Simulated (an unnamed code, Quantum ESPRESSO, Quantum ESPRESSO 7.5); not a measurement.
# Ag(110), 7 layers: vacuum level and surface dipole

How much energy does it take to lift an electron out of Ag(110), 7 layers, and how far do the settings matter?

Calculated with Quantum ESPRESSO 7.5; plane-wave DFT, PBE, GBRV ultrasoft pseudopotentials (cross-check by the unnamed code with PAW datasets).

The experiments to compare with:

For Ag (clean (110) face), “Anisotropic work function of elemental crystals” (2019, arxiv:1902.07811) quotes earlier work: work function (clean (110) face) 4.1 eV.

Report form: the programs' logs are mostly left out.

### Step 1. The structure

The cell holds 7 atoms: 7 Ag. Cell: a = 4.090 Å, b = 2.892 Å, c = 24.676 Å, α = 90.0°, β = 90.0°, γ = 90.0°. It derives from Ag. Vacuum lies along c.

### Step 2. Relaxing the ions

The free layers are relaxed; atoms flagged 0 0 0 stay at their bulk places.

File relax.in:

```
&control
  prefix = 'relax'
  outdir = './out'
  pseudo_dir = './pseudo'
  nstep = 40
  forc_conv_thr = 0.001
  calculation = 'relax'
/
&system
  ibrav = 0
  nat = 7
  ntyp = 1
  ecutwfc = 40
  ecutrho = 200
  occupations = 'smearing'
  smearing = 'mv'
  degauss = 0.02
/
&electrons
  conv_thr = 1e-07
  mixing_beta = 0.4
  electron_maxstep = 120
  mixing_mode = 'local-TF'
/
&ions
/
ATOMIC_SPECIES
  Ag  107.8682  ag_pbe_v1.4.uspp.F.UPF
CELL_PARAMETERS angstrom
  4.09000000000000 0.00000000000000 0.00000000000000
  0.00000000000000 2.89206673505298 0.00000000000000
  0.00000000000000 0.00000000000000 24.67620020515894
ATOMIC_POSITIONS crystal
  Ag  0.000000000000 0.000000000000 0.324199023087
  Ag  0.500000000000 0.500000000000 0.382799348724
  Ag  0.000000000000 0.000000000000 0.441399674362 0 0 0
  Ag  0.500000000000 0.500000000000 0.500000000000 0 0 0
  Ag  0.000000000000 0.000000000000 0.558600325638 0 0 0
  Ag  0.500000000000 0.500000000000 0.617200651276
  Ag  0.000000000000 0.000000000000 0.675800976913
K_POINTS automatic
  8 8 1 0 0 0
```

Command:

```
$ OMP_NUM_THREADS=1 mpirun -n 4 pw.x -nk 4 -in relax.in > relax.out
```

It took 31 min on 4 MPI ranks of Arm Neoverse N1, shared host; peak memory 1 GiB.

The steps of the relaxation:

| step | energy less that of the first step (eV) | largest force (eV/Å) |
| --- | --- | --- |
| 1 | 0.0000 | 0.3258 |
| 2 | -0.0042 | 0.2952 |
| 3 | -0.0084 | 0.2664 |
| 4 | -0.0138 | 0.2209 |
| 5 | -0.0200 | 0.1565 |
| 6 | -0.0255 | 0.0656 |
| 7 | -0.0270 | 0.0845 |
| 8 | -0.0273 | 0.0819 |
| 9 | -0.0278 | 0.0745 |
| 10 | -0.0284 | 0.0605 |
| 11 | -0.0291 | 0.0387 |
| 12 | -0.0296 | 0.0059 |

The atoms that moved most (Å):

| atom | dx | dy | dz | length |
| --- | --- | --- | --- | --- |
| Ag6 | 0.000 | 0.000 | 0.098 | 0.098 |
| Ag2 | 0.000 | 0.000 | -0.098 | 0.098 |
| Ag7 | 0.000 | 0.000 | 0.031 | 0.031 |
| Ag1 | 0.000 | 0.000 | -0.031 | 0.031 |

The relaxation lowers the energy by 4 meV an atom. On the free atoms the largest force ends at 0.006 eV/Å.

This step gave:

```
free energy  : -28153.5866 eV
Fermi energy : 4.668 eV
```

The program's own clock; routines nest. Time by routine:

| routine | wall time (s) | calls |
| --- | --- | --- |
| PWSCF | 1860 | 1 |
| electrons | 1828 | 12 |
| c_bands | 1505 | 128 |
| cegterg | 1430 | 896 |
| h_psi | 824.1 | 2932 |
| fftw | 662.3 | 390192 |
| vloc_psi | 610.9 | 2932 |
| sum_band | 202.6 | 128 |
| calbec | 164 | 4164 |
| add_vuspsi | 102.5 | 2932 |
| s_psi | 102.4 | 2932 |
| h_psi:calbec | 101.9 | 2932 |
| mix_rho | 86.64 | 128 |
| ffts | 50.71 | 14536 |

### Step 3. SCF with pw.x

The work function is the vacuum level less the Fermi level, so the run needs a vacuum wide enough for a flat potential.

File scf.in:

```
&control
  prefix = 'scf'
  outdir = './out'
  pseudo_dir = './pseudo'
  calculation = 'scf'
  tprnfor = .true.
/
&system
  ibrav = 0
  nat = 7
  ntyp = 1
  ecutwfc = 40
  ecutrho = 200
  occupations = 'smearing'
  smearing = 'mv'
  degauss = 0.02
/
&electrons
  conv_thr = 1e-07
  mixing_beta = 0.4
  electron_maxstep = 120
  mixing_mode = 'local-TF'
/
ATOMIC_SPECIES
  Ag  107.8682  ag_pbe_v1.4.uspp.F.UPF
CELL_PARAMETERS angstrom
  4.09000000000000 0.00000000000000 0.00000000000000
  0.00000000000000 2.89206673505298 0.00000000000000
  0.00000000000000 0.00000000000000 24.67620020515894
ATOMIC_POSITIONS crystal
  Ag  0.000000000000 0.000000000000 0.322941719500
  Ag  0.500000000000 0.500000000000 0.378825961200
  Ag  0.000000000000 0.000000000000 0.441399674400
  Ag  0.500000000000 0.500000000000 0.500000000000
  Ag  0.000000000000 0.000000000000 0.558600325600
  Ag  0.500000000000 0.500000000000 0.621174038800
  Ag  0.000000000000 0.000000000000 0.677058280500
K_POINTS automatic
  8 8 1 0 0 0
```

Command:

```
$ OMP_NUM_THREADS=1 mpirun -n 4 pw.x -nk 4 -in scf.in > scf.out
```

Elapsed: 3.8 min, on 4 MPI ranks; peak memory 0.99 GiB.

The program's own clock; routines nest. Time by routine:

| routine | wall time (s) | calls |
| --- | --- | --- |
| PWSCF | 228.6 | 1 |
| electrons | 220.8 | 1 |
| c_bands | 183.5 | 14 |
| cegterg | 173 | 98 |
| h_psi | 102 | 576 |
| fftw | 81.4 | 44840 |
| vloc_psi | 75.99 | 576 |
| sum_band | 23.53 | 14 |
| calbec | 18.81 | 702 |
| add_vuspsi | 12.53 | 576 |
| s_psi | 12.41 | 576 |
| h_psi:calbec | 12.38 | 576 |
| mix_rho | 10.02 | 14 |
| ffts | 5.79 | 1628 |

The run needed 14 iterations to bring the estimated error under 1e-07 Ry; the largest force on any atom, held or free, is 0.14 eV/Å.

### Step 4. Potential by pp.x

plot_num = 11 writes the bare and Hartree potential. It leaves out exchange and correlation, which fade slowly, so it flattens close to the surface.

File pot.in:

```
&inputpp
  prefix = 'scf'
  outdir = './out'
  filplot = 'pot.dat'
  plot_num = 11
/
```

Command:

```
$ OMP_NUM_THREADS=1 mpirun -n 4 pp.x -in pot.in > pot.out
```

Elapsed: 1.1 s, on 4 MPI ranks; peak memory 0.11 GiB.

This step gave:

- work function of the upper face: 4.154 eV
- slope of the potential above: 2.37e-4 eV/Å
- upper vacuum line continued to the top atoms, over the Fermi level: 4.153 eV
- work function of the lower face: 4.154 eV
- slope of the potential below: -1.70e-4 eV/Å
- lower vacuum line continued to the bottom atoms, over the Fermi level: 4.154 eV

The potential energy, planar mean oscillates, so the rows of the table below give means over windows of 1.49 Å about each position, cut where the curve ends. Its maxima inside the range that stand out by 2 % of the span (Å: eV): 8.7: -5.65, 10.2: -3.73, 11.7: -4.87, 13.0: -4.87, 14.5: -3.73, 16.0: -5.65. Its minima: 8.0: -12.7, 9.4: -13.1, 10.9: -12.9, 12.3: -13.1, 13.8: -12.9, 15.3: -13.1, 16.7: -12.7.

Electrostatic potential energy of an electron; zero at the Fermi level. Table of potential energy, planar mean by z; means over each step:

| z (Å) | potential energy, planar mean (eV) |
| --- | --- |
| 0.74 | 4.15 |
| 2.23 | 4.15 |
| 3.72 | 4.15 |
| 5.21 | 4.11 |
| 6.70 | 2.17 |
| 8.19 | -8.68 |
| 9.68 | -8.29 |
| 11.17 | -8.72 |
| 12.66 | -8.84 |
| 14.15 | -8.19 |
| 15.64 | -9.19 |
| 17.13 | -5.47 |
| 18.62 | 3.81 |
| 20.11 | 4.15 |
| 21.60 | 4.15 |
| 23.09 | 4.15 |

Electrostatic potential energy in the ca plane at fractional y = 0.000, with atoms of Ag within 0.2 Å of it. With pseudopotentials it is smooth inside the atoms' cores, unlike the true potential.

Values in eV, 6 rows by 16 columns, each cell a mean:
```
  3 -13 -63  -6 -17 -60  -4 -24 -56  -2 -28 -53  -1   4   4   4
  4   1  -4   1   0  -4   1  -1  -3   2  -1  -3   3   4   4   4
  4   4   3   1   2   3   1   2   3   1   2   3   4   4   4   4
  4   3   2   1   2   2   1   2   2   1   2   3   4   4   4   4
  4  -2 -14   0  -3 -13   0  -4 -12   1  -5 -11   2   4   4   4
  3 -19 -83  -9 -25 -80  -7 -33 -75  -4 -39 -70  -2   4   4   4
```
Columns run along c (16.0 Å, from fractional 0.23 to 0.88 of the cell; values clipped at the 3rd and 97th percentile), rows up along a (4.1 Å). Atoms in or near the plane, at fractional coordinates: Ag at (0.32, 0.00), Ag at (0.44, 0.00), Ag at (0.56, 0.00), Ag at (0.68, 0.00).

The vacuum is flat to 0.2 meV/Å, so its level is well defined. Inside the slab the curve depends on the local part of the pseudopotentials; only the vacuum level has a meaning of its own.

### Step 5. Macroscopic average

average.x takes the planar mean and smooths it over a window of one repeat.

File avg.in:

```
1
pot.dat
1.0
683
3
2.7326070317
```

Command:

```
$ OMP_NUM_THREADS=1 average.x < avg.in > avg.out
```

Wall time 0.62 s (1 MPI rank); peak memory 0.1 GiB.

This step gave:

```
average.x's running mean inside the slab, on the run's own zero                  : -3.937 eV
mean potential by an exact Fourier window inside the slab, on the run's own zero : -3.938 eV
```

The potential energy (planar mean) oscillates, so the rows of the table below give means over windows of 1.48 Å about each position, cut where the curve ends. Its maxima inside the range that stand out by 2 % of the span (Å: eV): 8.6: -5.64, 10.1: -3.65, 11.6: -4.83, 13.1: -4.83, 14.6: -3.65, 16.0: -5.64. Its minima: 8.0: -12.7, 9.3: -13.1, 10.9: -13.0, 12.4: -13.1, 13.8: -13.0, 15.3: -13.1, 16.7: -12.8.

Electrostatic potential energy of an electron; zero at the Fermi level; window 1.4460 Å. The potential energy by z; means over each step:

| z (Å) | planar mean (eV) | running mean (eV) |
| --- | --- | --- |
| 0.74 | 4.15 | 4.15 |
| 2.22 | 4.15 | 4.15 |
| 3.70 | 4.15 | 4.15 |
| 5.18 | 4.11 | 4.09 |
| 6.66 | 2.43 | 1.50 |
| 8.14 | -8.54 | -8.07 |
| 9.62 | -8.38 | -8.47 |
| 11.10 | -8.68 | -8.62 |
| 12.58 | -8.81 | -8.85 |
| 14.06 | -8.28 | -8.31 |
| 15.54 | -9.04 | -8.95 |
| 17.02 | -6.39 | -5.52 |
| 18.50 | 3.68 | 3.33 |
| 19.98 | 4.14 | 4.13 |
| 21.46 | 4.15 | 4.15 |
| 22.94 | 4.15 | 4.15 |
| 24.42 | 4.15 | 4.15 |

Where the running mean is not flat inside, average.x's window, rounded to the grid, doesn't match the spacings there.

### Step 6. Density by pp.x

plot_num = 0 writes the valence density.

File rho.in:

```
&inputpp
  prefix = 'scf'
  outdir = './out'
  filplot = 'rho.dat'
  plot_num = 0
/
```

Command:

```
$ OMP_NUM_THREADS=1 mpirun -n 4 pp.x -in rho.in > rho.out
```

Elapsed: 1.1 s, on 4 MPI ranks; peak memory 0.11 GiB.

Read from the output:

| Item | Value |
| --- | --- |
| electrons by integration | 133.0 e |

The valence density, planar mean oscillates, so the rows of the table below give means over windows of 1.49 Å about each position, cut where the curve ends. Its maxima inside the range that stand out by 2 % of the span (Å: e/Å³): 8.0: 1.53, 9.4: 1.55, 10.9: 1.55, 12.3: 1.56, 13.8: 1.55, 15.3: 1.55, 16.7: 1.53. Its minima: 8.7: 0.632, 10.2: 0.458, 11.7: 0.553, 13.0: 0.553, 14.5: 0.458, 16.0: 0.632.

Mean over planes. The valence density, planar mean by z; means over each step:

| z (Å) | valence density, planar mean (e/Å³) |
| --- | --- |
| 3.72 | 3.9e-5 |
| 5.21 | 0.00144 |
| 6.70 | 0.115 |
| 8.19 | 1.11 |
| 9.68 | 1.05 |
| 11.17 | 1.10 |
| 12.66 | 1.11 |
| 14.15 | 1.05 |
| 15.64 | 1.15 |
| 17.13 | 0.841 |
| 18.62 | 0.0131 |
| 20.11 | 2.9e-4 |
| 21.60 | 8.3e-6 |

Valence density in the ca plane at fractional y = 0.000, with atoms of Ag within 0.2 Å of it. It is the smooth field of the valence electrons, not physical close to the nuclei.

Ten steps, logarithmic in the rise over the least value, from '0' (0 e/Å³) to '9' (12 e/Å³), each cell a mean:
```
00026999732259997322599973225999731000000000
00014677421236775212367742123677420000000000
00001333211123332111233321112333210000000000
00000111111111111111111111111111100000000000
00000011111111111111111111111110000000000000
00000001112111111121111111211110000000000000
00000011111111111111111111111111000000000000
00001222211112222111122221112222100000000000
00013565321135653212356532123565310000000000
00025898632258996322589963124899631000000000
00126999732269998423699974236999841000000000
```
Columns run along c (16.0 Å, from fractional 0.23 to 0.88 of the cell), rows up along a (4.1 Å). Atoms in or near the plane, at fractional coordinates: Ag at (0.32, 0.00), Ag at (0.44, 0.00), Ag at (0.56, 0.00), Ag at (0.68, 0.00).

The density integrates to 133.000 electrons, as the 133 of the input ask.

### Step 7. Projected density of states

Projections on atomic orbitals tell which layers and orbitals hold the states near the zero of energy.

File pdos.in:

```
&projwfc
  prefix = 'scf'
  outdir = './out'
  filpdos = 'pdos'
  Emin = -3.332
  Emax = 8.668
  DeltaE = 0.1
  ngauss = 0
  degauss = 0.01
/
```

Command:

```
$ OMP_NUM_THREADS=1 mpirun -n 4 projwfc.x -in pdos.in > pdos.out
```

Wall time 4 s (4 MPI ranks); peak memory 0.23 GiB.

This step gave:

- spilling of the projection: 3.00e-4

Projected DOS an atom over height of the atomic layer and energy from the Fermi level. Columns are the atomic layers from the bottom up.

Ten even steps from '_' (0.00 states/eV) to '@' (4.44 states/eV), each cell a mean:
```
..__________..
..__________..
______________
______________
______________
______________
______________
______________
______________
::..::::::..::
@@%%######%%@@
@@**********@@
@@****++****@@
%%####%%####%%
**%%**##**%%**
==**++++++**==
::**######**::
__::--==--::__
______________
______________
______________
______________
```
Columns: height of the atomic layer (Å) from 7.97 to 16.7 (not evenly spaced); rows upwards: energy from the Fermi level (eV) from -8.00 to 1.40.

The atomic orbitals miss 0.0 % of the occupied states; for empty states the projections can miss much more.

### Step 8. Ground state: open boundaries by the effective screening medium

Open boundaries by another road: assume_isolated = 'esm' with bc1, the slab centred on z = 0.

File esm.in:

```
&control
  prefix = 'esm'
  outdir = './out'
  pseudo_dir = './pseudo'
  calculation = 'scf'
  tprnfor = .true.
/
&system
  ibrav = 0
  nat = 7
  ntyp = 1
  ecutwfc = 40
  ecutrho = 200
  occupations = 'smearing'
  smearing = 'mv'
  degauss = 0.02
  assume_isolated = 'esm'
  esm_bc = 'bc1'
/
&electrons
  conv_thr = 1e-07
  mixing_beta = 0.4
  electron_maxstep = 120
  mixing_mode = 'local-TF'
/
ATOMIC_SPECIES
  Ag  107.8682  ag_pbe_v1.4.uspp.F.UPF
CELL_PARAMETERS angstrom
  4.09000000000000 0.00000000000000 0.00000000000000
  0.00000000000000 2.89206673505298 0.00000000000000
  0.00000000000000 0.00000000000000 24.67620020515894
ATOMIC_POSITIONS crystal
  Ag  0.000000000000 0.000000000000 -0.177058280500
  Ag  0.500000000000 0.500000000000 -0.121174038800
  Ag  0.000000000000 0.000000000000 -0.058600325600
  Ag  0.500000000000 0.500000000000 -0.000000000000
  Ag  0.000000000000 0.000000000000 0.058600325600
  Ag  0.500000000000 0.500000000000 0.121174038800
  Ag  0.000000000000 0.000000000000 0.177058280500
K_POINTS automatic
  8 8 1 0 0 0
```

Command:

```
$ OMP_NUM_THREADS=1 mpirun -n 4 pw.x -nk 4 -in esm.in > esm.out
```

Wall time 8.4 min (4 MPI ranks); peak memory 1 GiB.

Numbers from this step:

- Fermi energy: -4.153 eV
- vacuum line at the lower end of the cell, over the Fermi level: 4.153 eV
- vacuum line at the upper end of the cell, over the Fermi level: 4.153 eV

The potential energy, planar mean oscillates, so the rows of the table below give means over windows of 1.48 Å about each position, cut where the curve ends. Its maxima inside the range that stand out by 2 % of the span (Å: eV): -3.7: -5.65, -2.2: -3.73, -0.7: -4.87, 0.7: -4.87, 2.2: -3.73, 3.7: -5.65. Its minima: -4.3: -12.7, -3.0: -13.1, -1.5: -12.9, 0.0: -13.1, 1.5: -12.9, 3.0: -13.1, 4.3: -12.7.

Electrostatic potential energy of an electron; zero at the Fermi level. The potential energy, planar mean by z; means over each step:

| z (Å) | potential energy, planar mean (eV) |
| --- | --- |
| -11.60 | 4.15 |
| -10.12 | 4.15 |
| -8.64 | 4.15 |
| -7.16 | 4.11 |
| -5.68 | 2.41 |
| -4.20 | -8.53 |
| -2.72 | -8.38 |
| -1.24 | -8.68 |
| 0.24 | -8.81 |
| 1.72 | -8.29 |
| 3.20 | -9.04 |
| 4.68 | -6.38 |
| 6.16 | 3.67 |
| 7.64 | 4.14 |
| 9.12 | 4.15 |
| 10.60 | 4.15 |
| 12.08 | 4.15 |

The vacuum levels are read from the outermost 0.7 Å of the cell on either side.

The run needed 20 iterations to bring the estimated error under 1e-07 Ry; the largest force on any atom, held or free, is 0.14 eV/Å.

The upper level is 4.153 eV against 4.154 eV from the periodic run.

### Step 9. Ground state: PBE, SG15 norm-conserving

The geometry stays; functional or pseudopotentials change.

Level of this step: plane-wave DFT, PBE, SG15 norm-conserving pseudopotentials (Quantum ESPRESSO 7.5).

File sg15-pbe.in:

```
&control
  prefix = 'sg15-pbe'
  outdir = './out'
  pseudo_dir = './pseudo'
  calculation = 'scf'
  tprnfor = .true.
/
&system
  ibrav = 0
  nat = 7
  ntyp = 1
  ecutwfc = 60
  ecutrho = 240
  occupations = 'smearing'
  smearing = 'mv'
  degauss = 0.02
/
&electrons
  conv_thr = 1e-07
  mixing_beta = 0.4
  electron_maxstep = 120
  mixing_mode = 'local-TF'
/
ATOMIC_SPECIES
  Ag  107.8682  Ag_ONCV_PBE-1.2.upf
CELL_PARAMETERS angstrom
  4.09000000000000 0.00000000000000 0.00000000000000
  0.00000000000000 2.89206673505298 0.00000000000000
  0.00000000000000 0.00000000000000 24.67620020515894
ATOMIC_POSITIONS crystal
  Ag  0.000000000000 0.000000000000 0.322941719500
  Ag  0.500000000000 0.500000000000 0.378825961200
  Ag  0.000000000000 0.000000000000 0.441399674400
  Ag  0.500000000000 0.500000000000 0.500000000000
  Ag  0.000000000000 0.000000000000 0.558600325600
  Ag  0.500000000000 0.500000000000 0.621174038800
  Ag  0.000000000000 0.000000000000 0.677058280500
K_POINTS automatic
  8 8 1 0 0 0
```

Command:

```
$ OMP_NUM_THREADS=1 mpirun -n 4 pw.x -nk 4 -in sg15-pbe.in > sg15-pbe.out
```

Wall time 8.7 min (4 MPI ranks); peak memory 1.4 GiB.

Numbers from this step:

```
free energy  : -27393.7575 eV
Fermi energy : 4.921 eV
```

### Step 10. Electrostatic potential

File sg15-pbe.pot.in:

```
&inputpp
  prefix = 'sg15-pbe'
  outdir = './out'
  filplot = 'sg15-pbe.pot.dat'
  plot_num = 11
/
```

Command:

```
$ OMP_NUM_THREADS=1 mpirun -n 4 pp.x -in sg15-pbe.pot.in > sg15-pbe.pot.out
```

Elapsed: 0.89 s, on 4 MPI ranks; peak memory 0.11 GiB.

Numbers from this step:

- work function of the upper face: 4.128 eV
- slope of the potential above: 1.32e-4 eV/Å
- upper vacuum line continued to the top atoms, over the Fermi level: 4.127 eV
- work function of the lower face: 4.128 eV
- slope of the potential below: -9.74e-5 eV/Å
- lower vacuum line continued to the bottom atoms, over the Fermi level: 4.127 eV

The upper face goes from 4.154 eV (PBE, GBRV) to 4.128 eV, a change of -0.027 eV from the pseudopotentials and their cutoffs.

### Step 11. Self-consistent run: Wu-Cohen, GBRV ultrasoft

Level of this step: plane-wave DFT, Wu-Cohen, GBRV ultrasoft pseudopotentials made under PBE (Quantum ESPRESSO 7.5). input_dft overrides the functional of the files.

gbrv-wc.in, as its differences from the input of step 9:

```diff
@@ -1,3 +1,3 @@
 &control
-  prefix = 'sg15-pbe'
+  prefix = 'gbrv-wc'
   outdir = './out'
@@ -11,4 +11,5 @@
   ntyp = 1
-  ecutwfc = 60
-  ecutrho = 240
+  ecutwfc = 40
+  ecutrho = 200
+  input_dft = 'wc'
   occupations = 'smearing'
@@ -24,3 +25,3 @@
 ATOMIC_SPECIES
-  Ag  107.8682  Ag_ONCV_PBE-1.2.upf
+  Ag  107.8682  ag_pbe_v1.4.uspp.F.UPF
 CELL_PARAMETERS angstrom
```

Command:

```
$ OMP_NUM_THREADS=1 mpirun -n 4 pw.x -nk 4 -in gbrv-wc.in > gbrv-wc.out
```

It took 4 min on 4 MPI ranks; peak memory 1 GiB; 16 min of CPU time.

This step gave:

```
free energy  : -28141.2110 eV
Fermi energy : 4.510 eV
```

### Step 12. Potential by pp.x

File gbrv-wc.pot.in:

```
&inputpp
  prefix = 'gbrv-wc'
  outdir = './out'
  filplot = 'gbrv-wc.pot.dat'
  plot_num = 11
/
```

Command:

```
$ OMP_NUM_THREADS=1 mpirun -n 4 pp.x -in gbrv-wc.pot.in > gbrv-wc.pot.out
```

Elapsed: 1.1 s, on 4 MPI ranks; peak memory 0.12 GiB.

Read from the output:

```
work function of the upper face                                       : 4.263 eV
slope of the potential above                                          : 1.99e-4 eV/Å
upper vacuum line continued to the top atoms, over the Fermi level    : 4.262 eV
work function of the lower face                                       : 4.263 eV
slope of the potential below                                          : -1.44e-4 eV/Å
lower vacuum line continued to the bottom atoms, over the Fermi level : 4.263 eV
```

The upper face goes from 4.154 eV (PBE, GBRV) to 4.263 eV, a change of +0.109 eV.

### Step 13. Self-consistent run: rev-vdW-DF2, GBRV ultrasoft

Level of this step: plane-wave DFT, rev-vdW-DF2, GBRV ultrasoft pseudopotentials made under PBE (Quantum ESPRESSO 7.5). input_dft overrides the functional of the files.

gbrv-vdw-df2-b86r.in, as its differences from the input of step 11:

```diff
@@ -1,3 +1,3 @@
 &control
-  prefix = 'gbrv-wc'
+  prefix = 'gbrv-vdw-df2-b86r'
   outdir = './out'
@@ -13,3 +13,3 @@
   ecutrho = 200
-  input_dft = 'wc'
+  input_dft = 'vdw-df2-b86r'
   occupations = 'smearing'
```

Command:

```
$ OMP_NUM_THREADS=1 mpirun -n 4 pw.x -nk 4 -in gbrv-vdw-df2-b86r.in > gbrv-vdw-df2-b86r.out
```

Elapsed: 4.1 min, on 4 MPI ranks; peak memory 1.3 GiB; 16 min of CPU time.

Numbers from this step:

| Item | Value |
| --- | --- |
| free energy | -28157.8162 eV |
| Fermi energy | 4.455 eV |

### Step 14. Electrostatic potential

File gbrv-vdw-df2-b86r.pot.in:

```
&inputpp
  prefix = 'gbrv-vdw-df2-b86r'
  outdir = './out'
  filplot = 'gbrv-vdw-df2-b86r.pot.dat'
  plot_num = 11
/
```

Command:

```
$ OMP_NUM_THREADS=1 mpirun -n 4 pp.x -in gbrv-vdw-df2-b86r.pot.in > gbrv-vdw-df2-b86r.pot.out
```

Run time: 31 s. Hardware: 4 MPI ranks; peak memory 0.19 GiB; 2.1 min of CPU time.

Numbers from this step:

| Quantity | Value |
| --- | --- |
| work function of the upper face | 4.445 eV |
| slope of the potential above | 3.98e-4 eV/Å |
| upper vacuum line continued to the top atoms, over the Fermi level | 4.443 eV |
| work function of the lower face | 4.445 eV |
| slope of the potential below | -2.82e-4 eV/Å |
| lower vacuum line continued to the bottom atoms, over the Fermi level | 4.443 eV |

The upper face goes from 4.154 eV (PBE, GBRV) to 4.445 eV, a change of +0.290 eV.

(Part 1 of 2 ends here.)

[Logs are printed without paths, hosts, clocks, repeated set-up lines and the standing remarks that a program may print on its own settings, such as how far it seeks lower states.]

[Hosts, paths, dates, database ids (printed as entryN), source tags and the programs' standing remarks are cut or masked in the printed files.]

[Maps of the electrostatic potential energy from the unnamed code leave out the sawtooth potential of an applied field or a dipole correction, so their vacuum need not be flat; planar profiles and work functions include it.]
